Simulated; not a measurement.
Planning a run of the program on WO3 (P6/mmm). The input:

```yaml
crystal:
  lattice:
    - [7.298, 0.0, 0.0]
    - [-3.649, 6.3202533968, 0.0]
    - [0.0, 0.0, 3.899]
  atoms:
    - { symbol: W, position: [0.5, 0.0, 0.0] }
    - { symbol: W, position: [0.5, 0.5, 0.0] }
    - { symbol: W, position: [0.0, 0.5, 0.0] }
    - { symbol: O, position: [0.5, 0.0, 0.5] }
    - { symbol: O, position: [0.5, 0.5, 0.5] }
    - { symbol: O, position: [0.0, 0.5, 0.5] }
    - { symbol: O, position: [0.212, 0.424, 0.0] }
    - { symbol: O, position: [0.788, 0.212, 0.0] }
    - { symbol: O, position: [0.576, 0.788, 0.0] }
    - { symbol: O, position: [0.788, 0.576, 0.0] }
    - { symbol: O, position: [0.212, 0.788, 0.0] }
    - { symbol: O, position: [0.424, 0.212, 0.0] }
kpoints:
  mp_grid: { grid: [6, 6, 6] }
hamiltonian:
  xc: lda
  pseudopotentials: { kind: paw, source: dft }
scf:
  occupations: { method: fixed }
gw:
  n_empty_bands: 605
  ecut_chi: 130.0
  qp_bands: [v4, c4]
  qp_kpoints: band_edges
  screening: { model: contour_deformation }
```

```sh
dft run input.yaml --threads 16 --pin off --max-ram 82944MiB --backend cuda --events-out ev --progress --plain --runs-dir out --devices 1 --max-vram 78GiB
```

Q: How long will it take on 1 × NVIDIA GB200 (shared by 2 runs) with 16 threads of Arm Neoverse V2, shared host, and how much memory?

It took 4 min; on shared hardware allow 2 min to 8.1 min. Peak host memory was 7.6 GiB. The sizes that set the cost: 11599 plane waves a state, 28 irreducible k points, 674 bands summed, 607 plane waves in the screening and 10 SCF cycles.

The screening grows as filled bands × empty bands × pairs of k points, times the square of the screening basis for the matrix.

[Paths, hosts, dates, memory and timing lines, banners, echoed tables and standing remarks are left out of the program output.]

[Logs are printed without paths, hosts, clocks, repeated set-up lines and the standing remarks that a program may print on its own settings, such as how far it seeks lower states.]

[Runs of the session that timed out or met a known fault of the program may be left out.]

[Cells called generated may have been cut or substituted from an entry of the Crystallography Open Database or the Materials Project.]

[Hosts, paths, dates, database ids (printed as entryN), source tags and the programs' standing remarks are cut or masked in the printed files.]
